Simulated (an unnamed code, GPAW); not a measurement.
**Spin Hamiltonian of Mn²⁺ on a Zn site in ZnGeAs2 from first principles**

Wanted: g and the zero-field splitting of Mn²⁺ on a Zn site in ZnGeAs2.

Program: the unnamed code. Level of theory: DFT, PBE+U, plane-wave PAW, PAW set soft_2, collinear spin, scalar-relativistic. Results are calculated unless marked as measured.

The database entry behind the starting cell differs from later determinations by our own check (old inner coordinate), so it need not match the best structure at ambient conditions.

**1. Starting point**

The cell holds 16 atoms: 1 Mn, 8 As, 4 Ge and 3 Zn. Its edges and angles: a = 5.670 Å, b = 5.670 Å, c = 11.150 Å, α = 90.0°, β = 90.0°, γ = 90.0°. It derives from ZnGeAs2. Nearest the centre at fractional (0.500, 0.000, 0.250): Mn1 at 0.00 Å, As2 at 2.49 Å, As7 at 2.49 Å, As5 at 2.49 Å, As8 at 2.49 Å, Ge12 at 3.98 Å, Ge13 at 3.98 Å, Zn15 at 3.98 Å.

**2. Relaxing the centre**

The centre doesn't fit the host's site exactly, and g and the couplings hang on its bond lengths, so the atoms are relaxed first in the fixed host cell.

input.yaml

```yaml
crystal:
  lattice:
    - [-5.67, 0.0, 0.0]
    - [0.0, 5.67, 0.0]
    - [0.0, 0.0, -11.15]
  atoms:
    - { symbol: Mn, position: [0.5, 0.0, 0.25], spin: 5.0 }
    - { symbol: As, position: [0.25, 0.264, 0.125] }
    - { symbol: As, position: [0.75, 0.764, 0.625] }
    - { symbol: As, position: [0.264, 0.75, 0.875] }
    - { symbol: As, position: [0.764, 0.25, 0.375] }
    - { symbol: As, position: [0.25, 0.236, 0.625] }
    - { symbol: As, position: [0.75, 0.736, 0.125] }
    - { symbol: As, position: [0.236, 0.75, 0.375] }
    - { symbol: As, position: [0.736, 0.25, 0.875] }
    - { symbol: Ge, position: [0.0, 0.5, 0.25] }
    - { symbol: Ge, position: [0.5, 0.0, 0.75] }
    - { symbol: Ge, position: [0.5, 0.5, 0.0] }
    - { symbol: Ge, position: [0.0, 0.0, 0.5] }
    - { symbol: Zn, position: [0.0, 0.5, 0.75] }
    - { symbol: Zn, position: [0.5, 0.5, 0.5] }
    - { symbol: Zn, position: [0.0, 0.0, 0.0] }
magnetization:
  spin_polarized: true
kpoints:
  mp_grid: { grid: [2, 2, 1] }
scf:
  lower_state_search: "off"
  occupations: { method: fermi_dirac, width: 0.01 }
hamiltonian:
  xc: pbe
  hubbard:
    sites: [{ species: Mn, l: d, u_eff: 4 }]
    projectors: ortho-atomic
output:
  forces: true
relax:
  f_tol: 0.03
  max_steps: 40
```

Launch:

```bash
$ dft run input.yaml --threads 4 --pin off --max-ram 16384MiB --backend cpu --events-out ev --progress --plain --runs-dir out
```

Numbers of over 12 decimals in the logs are rounded to 6 here.

The program printed:

```text
Engine: dft, aarch64-unknown-linux-gnu
Pseudopotentials: kind: paw
Pseudopotential: Mn, paw, valence charge 15, recommended cutoff 420 eV (normal), Mn.paw
Pseudopotential: As, paw, valence charge 15, recommended cutoff 420 eV (normal), As.paw
Pseudopotential: Ge, paw, valence charge 14, recommended cutoff 420 eV (normal), Ge.paw
Pseudopotential: Zn, paw, valence charge 12, recommended cutoff 420 eV (normal), Zn.paw
Functional definition: PBE
  parameter kappa = 0.804
  parameter beta = 0.066725
  exchange = pbe_x(kappa = kappa, mu = beta*pi^2/3)
  correlation = pbe_c(beta = beta)
Crystal: 16 atoms, lattice volume = 358.460 Å³
Basis set: ecut = 420 eV, 7017 PW (Γ), exchange–correlation on 80×80×150 points (8 copies of the dense FFT grid, shifted against one another)
Bands: 140, of which v1, the nominal top of the filled ones, is band 114 counted from 1 (113 counted from 0)
Symmetry: 4 space group operations
Space group: P-4 (ITA 81), of the structure as read, at distance tolerance 7.1e-5 Å
Magnetic group: BNS 81.33 (UNI 693), of the structure as read, at distance tolerance 7.1e-5 Å
k-points: 3 of 4
Non-local potential: Mn, projectors of the file, l = 0: 3, l = 1: 2, l = 2: 3, l = 3: 1
Non-local potential: As, projectors of the file, l = 0: 2, l = 1: 2, l = 2: 3, l = 3: 1
Non-local potential: Ge, projectors of the file, l = 0: 2, l = 1: 2, l = 2: 3, l = 3: 1
Non-local potential: Zn, projectors of the file, l = 0: 2, l = 1: 2, l = 2: 3, l = 3: 1
PAW form: soft (Blöchl's): semilocal exchange-correlation on the pseudo side does not see the compensation charge
[...]
atom   3  As    -0.00420624     0.01018849    -0.00014442
  atom   4  As    -0.01018849    -0.00420624     0.00014442
  atom   5  As    -0.00442519     0.00924634    -0.00063216
  atom   6  As     0.00420624    -0.01018849    -0.00014442
  atom   7  As    -0.00924634    -0.00442519     0.00063216
  atom   8  As     0.00442519    -0.00924634    -0.00063216
[...]
atom  13  Ge    -0.00000000     0.00000000    -0.02883886
  atom  14  Zn    -0.00000000    -0.00000000     0.00000000
  atom  15  Zn     0.00000000     0.00000000    -0.01160772
  atom  16  Zn     0.00000000    -0.00000000     0.01160772
  max |Σ_I F_I| component: 4.92e-18 eV/Å
Occupation matrices written to <dir>
--- Relaxed structure (4 steps of the walk, 4 accepted, 0 SCFs on fresh bases) ---
  F+E_penalty+E_count = -69884.05580096 eV   max|allowed force component| = 2.884e-2 eV/Å
  atoms:
    - { symbol: Mn, position: [0.500000, -1.1473038862280527e-19, 0.25] }
    - { symbol: As, position: [0.244842, 0.258053, 0.121382] }
    - { symbol: As, position: [0.749011, 0.751923, 0.625951] }
    - { symbol: As, position: [0.251923, 0.750989, 0.874049] }
    - { symbol: As, position: [0.758053, 0.255158, 0.378618] }
    - { symbol: As, position: [0.250989, 0.248077, 0.625951] }
    - { symbol: As, position: [0.755158, 0.741947, 0.121382] }
    - { symbol: As, position: [0.241947, 0.744842, 0.378618] }
    - { symbol: As, position: [0.748077, 0.249011, 0.874049] }
    - { symbol: Ge, position: [-1.2429125434137456e-19, 0.500000, 0.25] }
    - { symbol: Ge, position: [0.500000, -1.1473038862280508e-19, 0.75] }
    - { symbol: Ge, position: [0.500000, 0.500000, -0.00223186] }
    - { symbol: Ge, position: [-3.679257215709325e-19, -1.147303886228061e-19, 0.502232] }
    - { symbol: Zn, position: [-1.2429125434136844e-19, 0.500000, 0.75] }
    - { symbol: Zn, position: [0.500000, 0.500000, 0.501774] }
    - { symbol: Zn, position: [0, -1.1473038862280378e-19, -0.00177442] }
[key lines of the parts left out:]
SCF converged after 4 iterations
Magnetization: 5.0000 μB (116.0000 up, 111.0000 down)
Free energy (F): -69884.055801 eV
Fermi energy:    8.860818 eV
```

Run time: 20 s. Hardware: 4 threads of Arm Neoverse V1, shared host; peak memory 1.3 GiB; 76 s of CPU time.

Relaxation path:

```tsv
step	energy less that of the first step (eV)	largest force component (eV/Å)
1	0.0000	0.7440
2	-0.1641	0.1267
3	-0.1693	0.0289
4	-0.1693	0.0288
```

Forces are held to the 4 operations that the run works with; a distortion that breaks them can't arise in this run.

The atoms that moved most (Å):

```tsv
atom	dx	dy	dz	length
As9	-0.068	-0.006	0.011	0.070
As4	0.068	0.006	0.011	0.070
As3	0.006	-0.068	-0.011	0.070
As6	-0.006	0.068	-0.011	0.070
As5	0.034	0.029	-0.040	0.060
As8	-0.034	-0.029	-0.040	0.060
As2	0.029	-0.034	0.040	0.060
As7	-0.029	0.034	0.040	0.060
```

The relaxation ends 11 meV an atom lower, with a largest force component of 0.029 eV/Å.

**3. Ground state and spin-orbit pass**

One collinear run gives the spin density; a second pass then couples the two spin channels by spin-orbit coupling for several directions of the moment, which gives orbital moments and direction energies. U = 4 eV on Mn (orthogonalised atomic projectors) is meant to offset the tendency of semilocal functionals to spread the spin.

input.yaml

```yaml
crystal:
  lattice:
    - [-5.67, 0.0, 0.0]
    - [0.0, 5.67, 0.0]
    - [0.0, 0.0, -11.15]
  atoms:
    - { symbol: Mn, position: [0.5, 0.0, 0.25], spin: 4.23 }
    - { symbol: As, position: [0.2448423682, 0.2580529722, 0.1213818907] }
    - { symbol: As, position: [0.74901066, 0.7519234605, 0.6259511772] }
    - { symbol: As, position: [0.2519234605, 0.75098934, 0.8740488228] }
    - { symbol: As, position: [0.7580529722, 0.2551576318, 0.3786181093] }
    - { symbol: As, position: [0.25098934, 0.2480765395, 0.6259511772] }
    - { symbol: As, position: [0.7551576318, 0.7419470278, 0.1213818907] }
    - { symbol: As, position: [0.2419470278, 0.7448423682, 0.3786181093] }
    - { symbol: As, position: [0.7480765395, 0.24901066, 0.8740488228] }
    - { symbol: Ge, position: [0.0, 0.5, 0.25] }
    - { symbol: Ge, position: [0.5, 0.0, 0.75] }
    - { symbol: Ge, position: [0.5, 0.5, -0.0022318586] }
    - { symbol: Ge, position: [0.0, 0.0, 0.5022318586] }
    - { symbol: Zn, position: [0.0, 0.5, 0.75] }
    - { symbol: Zn, position: [0.5, 0.5, 0.501774415] }
    - { symbol: Zn, position: [0.0, 0.0, -0.001774415] }
magnetization:
  spin_polarized: true
kpoints:
  mp_grid: { grid: [3, 3, 2] }
scf:
  lower_state_search: "off"
  occupations: { method: fermi_dirac, width: 0.01 }
hamiltonian:
  xc: pbe
  hubbard:
    sites: [{ species: Mn, l: d, u_eff: 4 }]
    projectors: ortho-atomic
output:
  forces: true
  eigenstates:
    nscf_kmesh: { grid: [3, 3, 2] }
    top_band: c131
    magnetocrystalline_anisotropy:
      directions: [[1, 0, 0], [0, 1, 0], [0, 0, 1], [1, 1, 0], [1, 0, 1], [0, 1, 1]]
# [... lines on directions and stored grids left out ...]
```

The program printed:

```text
[...]
Crystal: 16 atoms, lattice volume = 358.460 Å³
Basis set: ecut = 420 eV, 7017 PW (Γ), exchange–correlation on 80×80×150 points (8 copies of the dense FFT grid, shifted against one another)
Bands: 139, of which v1, the nominal top of the filled ones, is band 114 counted from 1 (113 counted from 0)
[... 1 set-up line as in the run before ...]
[...]
k-points: 6 of 18
[...]
Starting moments: Σ|m| = 4.23 μB on 1 of 16 sites
[...]
SCF iter   1: F=—  HF=-69893.384491 eV  |F-HF|=—  |Δ(HF+E_count)|=         —  Δρ=1.35e-1 (↑3.58e-2 ↓1.35e-1)  dr2=2.03e2  dr2_m=9.09e0  M=1.679 μB ∫|m|=1.737 μB  β_m=0.30  ethr=3.10e-3  ⟨swp⟩=6.0  Hψ=5706  notcnv=0
[...]
SCF iter   2: F=—  HF=-69891.935030 eV  |F-HF|=—  |Δ(HF+E_count)|=    1.45e0  Δρ=9.02e-2 (↑9.02e-2 ↓3.74e-2)  dr2=6.56e1  dr2_m=2.53e0  M=4.065 μB ∫|m|=4.216 μB  β_m=0.30  ethr=3.10e-3  ⟨swp⟩=3.6  Hψ=3497  notcnv=0  defer=227
[...]
spin=Collinear: Kerker preconditioning applied to the charge; magnetization (m = ρ↑ − ρ↓) channel mixes plain (no charge-response kernel on spin).
SCF iter   3: F=—  HF=-69885.818963 eV  |F-HF|=—  |Δ(HF+E_count)|=    6.12e0  Δρ=2.46e-2 (↑1.45e-2 ↓2.46e-2)  dr2=4.46e0  dr2_m=1.99e-1  M=5.000 μB ∫|m|=5.100 μB  β_m=0.30  ethr=3.10e-3  ⟨swp⟩=3.2  Hψ=3418  notcnv=0  defer=215
[...]
SCF iter  17: F=-69885.385414 eV  HF=-69885.385414 eV  |F-HF|=4.58e-8  |Δ(HF+E_count)|=   3.99e-8  Δρ=1.92e-6 (↑1.86e-6 ↓1.92e-6)  dr2=6.77e-8  dr2_m=2.32e-10  M=5.000 μB ∫|m|=5.141 μB  ethr=4.41e-11  ⟨swp⟩=15.2  Hψ=12561  notcnv=0
SCF 1 converged in 17 iterations: F = -69885.385414 eV  dr2 = 6.77e-8
[...]
NSCF: frozen V_eff on 6 k-points
Magnetocrystalline anisotropy: 0 of 6 k-points coupled
Magnetocrystalline anisotropy: 6 of 6 k-points coupled
SCF converged after 17 iterations
Magnetization: 5.0000 μB (116.0000 up, 111.0000 down)
Absolute magnetization: 5.1423 μB (∫|ρ↑−ρ↓|, with the PAW one-centre terms)
[...]
Per-site moments (μB) at R_I (Å): [(4.265054, 1.034588), (-0.00836069, 0.999052), (0.00919787, 1.000687), (0.00919787, 1.000687), (-0.00836069, 0.999052), (0.00919787, 1.000687), (-0.00836069, 0.999052), (-0.00836069, 0.999052), (0.00919787, 1.000687), (0.020593, 0.999052), (0.00663134, 1.000687), (0.012416, 0.999809), (0.012416, 0.999809), (0.00096275, 1.008617), (0.00694083, 1.006265), (0.00694083, 1.006265)]
Free energy (F): -69885.385414 eV
[...]
Internal energy: -69885.385414 eV  (E = F + TS)
E sigma→0 (E₀):  -69885.385414 eV
Entropy (-TS):   -0.000001 eV (-0.000 meV/atom)
Fermi energy:    8.830052 eV
[...]
--- Forces (eV/Å), atoms counted from 1 ---
  atom   1  Mn     0.00000000    -0.00000000    -0.00000000
  atom   2  As     0.03643817    -0.08222883     0.01953861
  atom   3  As     0.00373327    -0.10212161    -0.00695015
  atom   4  As     0.10212161     0.00373327     0.00695015
  atom   5  As     0.08222883     0.03643817    -0.01953861
  atom   6  As    -0.00373327     0.10212161    -0.00695015
  atom   7  As    -0.03643817     0.08222883     0.01953861
  atom   8  As    -0.08222883    -0.03643817    -0.01953861
  atom   9  As    -0.10212161    -0.00373327     0.00695015
  atom  10  Ge     0.00000000     0.00000000    -0.00000000
  atom  11  Ge     0.00000000    -0.00000000    -0.00000000
  atom  12  Ge     0.00000000    -0.00000000     0.03001883
  atom  13  Ge     0.00000000    -0.00000000    -0.03001883
  atom  14  Zn     0.00000000    -0.00000000    -0.00000000
  atom  15  Zn     0.00000000    -0.00000000    -0.00690314
  atom  16  Zn     0.00000000     0.00000000     0.00690314
  max |Σ_I F_I| component: 6.67e-16 eV/Å
--- Band table (eV; the first three rows and the last of 12) ---
[...]
Occupation matrices written to <dir>
```

It took 4.2 min on 4 threads; peak memory 2.9 GiB.

The cell carries 5.00 μB, S = 5/2. Mn (atom 1) has 4 As at 2.51 Å round it and 4.27 μB in its sphere.

From the anisotropy table, summed over the spheres:

```tsv
direction	energy (meV)	orbital moment (μB)	on atom 1 (μB)
[1 0 0]	0.0000	0.0024	0.0034
[0 1 0]	0.0000	0.0024	0.0034
[0 0 1]	-0.0365	0.0027	0.0044
[1 1 0]	0.0001	0.0024	0.0034
[1 0 1]	-0.0183	0.0026	0.0039
[0 1 1]	-0.0183	0.0026	0.0039
```

With g(n) = 2.0023 + L(n)/S, L and S summed over the cell's ions (S = 5/2), fitted to a symmetric tensor and averaged over the point group, the principal values are:

g = 2.0033, isotropic.

The direction energies, fitted to a tensor and divided by S(S − 1/2), give D = -0.0588 cm⁻¹ (-1.76 GHz).

**4. The ladder**

No level is known beforehand to be right for these quantities, so the functional, U, numerical settings and the datasets are varied. All functionals run on PAW datasets made for PBE. Left out: PBE and LDA, where the moment isn't a whole number.

Times are on 4 threads of Arm Neoverse V1, shared host.

```tsv
run	mesh	time	moment (μB)	g₁	g₂	g₃	D (MHz)
PBE+U Mn 4 eV	3×3×2	4.2 min	5.00	2.0033	2.0033	2.0034	-1763
PBE+U Mn 2 eV	3×3×2	4.3 min	5.00	2.0047	2.0047	2.0051	-3333
PBE+U Mn 6 eV	3×3×2	4.3 min	5.00	2.0023	2.0023	2.0023	-893
r2SCAN	3×3×2	3.9 min	5.00	2.0035	2.0035	2.0038	-3052
PBE+U Mn 4 eV, 50 % more empty bands	3×3×2	5.1 min	5.00	2.0031	2.0031	2.0032	-1771
PBE+U Mn 4 eV, cutoff 750 eV	3×3×2	6.7 min	5.00	2.0033	2.0033	2.0034	-1762
PBEsol+U Mn 4 eV	3×3×2	4.3 min	5.00	2.0030	2.0030	2.0034	-581
PBE+U Mn 4 eV, JTH datasets	3×3×2	11 min	5.00	2.0035	2.0035	2.0037	-1666
```

**5. What goes wrong with a bad setting**

One setting is now spoilt on purpose, to see whether the program objects and how far the results move.

Edit input.yaml of step 3 so:

```diff
@@ -41,2 +41,3 @@
       directions: [[1, 0, 0], [0, 1, 0], [0, 0, 1], [1, 1, 0], [1, 0, 1], [0, 1, 1]]
-# [... lines on directions and stored grids left out ...]
+basis:
+  ecutwfc: 200
```

The program printed:

```text
Warning: basis.ecutwfc = 200 eV is below the records' recommended 420 eV, and the density's cutoff is lower with it unless basis.ecutrho_ratio is high enough to keep the records' density cutoff: compare with a run at a higher cutoff
[...]
Crystal: 16 atoms, lattice volume = 358.460 Å³
Basis set: ecut = 200 eV, 2337 PW (Γ), exchange–correlation on 54×54×108 points (8 copies of the dense FFT grid, shifted against one another)
Bands: 139, of which v1, the nominal top of the filled ones, is band 114 counted from 1 (113 counted from 0)
[... 1 set-up line as in the run before ...]
[...]
k-points: 6 of 18
[...]
Starting moments: Σ|m| = 4.23 μB on 1 of 16 sites
[...]
Internal energy: -69785.800105 eV  (E = F + TS)
E sigma→0 (E₀):  -69785.800203 eV
Entropy (-TS):   -0.000196 eV (-0.012 meV/atom)
Fermi energy:    8.561991 eV
[...]
--- Forces (eV/Å), atoms counted from 1 ---
  atom   1  Mn     0.00000000     0.00000000    -0.00000000
  atom   2  As     0.01021909     0.18513822     0.00035058
  atom   3  As    -0.00097892     0.18659099    -0.01364987
  atom   4  As    -0.18659099    -0.00097892     0.01364987
  atom   5  As    -0.18513822     0.01021909    -0.00035058
  atom   6  As     0.00097892    -0.18659099    -0.01364987
  atom   7  As    -0.01021909    -0.18513822     0.00035058
  atom   8  As     0.18513822    -0.01021909    -0.00035058
[...]
atom  13  Ge     0.00000000     0.00000000    -0.06499503
  atom  14  Zn     0.00000000     0.00000000    -0.00000000
  atom  15  Zn     0.00000000    -0.00000000    -0.02626854
  atom  16  Zn     0.00000000     0.00000000     0.02626854
  max |Σ_I F_I| component: 7.51e-16 eV/Å
--- Band table (eV; the first three rows and the last of 12) ---
[...]
Occupation matrices written to <dir>
[key lines of the parts left out:]
SCF converged after 12 iterations
Magnetization: 5.0000 μB (116.0000 up, 111.0000 down)
Free energy (F): -69785.800301 eV
```

It took 3.2 min on 4 threads; peak memory 1.5 GiB.

The run ends with a warning (cutoff below recommended), and it is unsound (the cutoff lies far under what the files want): g averages 1.9976 against 2.0033. The fix: keep the cutoff that the datasets recommend.

**6. Results**

```yaml
spin: S = 5/2 on Mn (as for Mn²⁺ high-spin d⁵), 4 As at 2.51 Å
g: 2.0033 (mean; the three values lie within 0.0002)
d: -0.0588 cm⁻¹ (-1.76 GHz)
```

In words: Mn²⁺ on a Zn site in ZnGeAs2 has S = 5/2 and g = 2.0033 (mean; the three values lie within 0.0002), with D = -0.0588 cm⁻¹ (-1.76 GHz) (PBE+U Mn 4 eV). The shift from the free-electron value is small, as for a half-filled shell without orbital momentum. D < 0: the spin prefers the main axis. The mean g shift is +0.002 at U = 2 eV, +0.001 at U = 4 eV and -0.000 at U = 6 eV. The changes tried in the number of bands and cutoff move g by 0.0002 at most. Over the unnamed-code levels the principal g values move by up to 0.0028. Other datasets (JTH, at their own cutoff of 1350 eV) move it by 0.0003. Over the levels whose D holds up it spans -0.111 cm⁻¹ (-3.33 GHz) to -581 MHz. Orbital moments are counted in the atomic spheres alone. One centre in a small periodic cell, at rest at 0 K.

Not shown: 2 runs that were refused and 1 run that did not converge.

[Logs are printed without paths, hosts, clocks, repeated set-up lines and the standing remarks that a program may print on its own settings, such as how far it seeks lower states.]

[Hosts, paths, dates, database ids (printed as entryN), source tags and the programs' standing remarks are cut or masked in the printed files.]
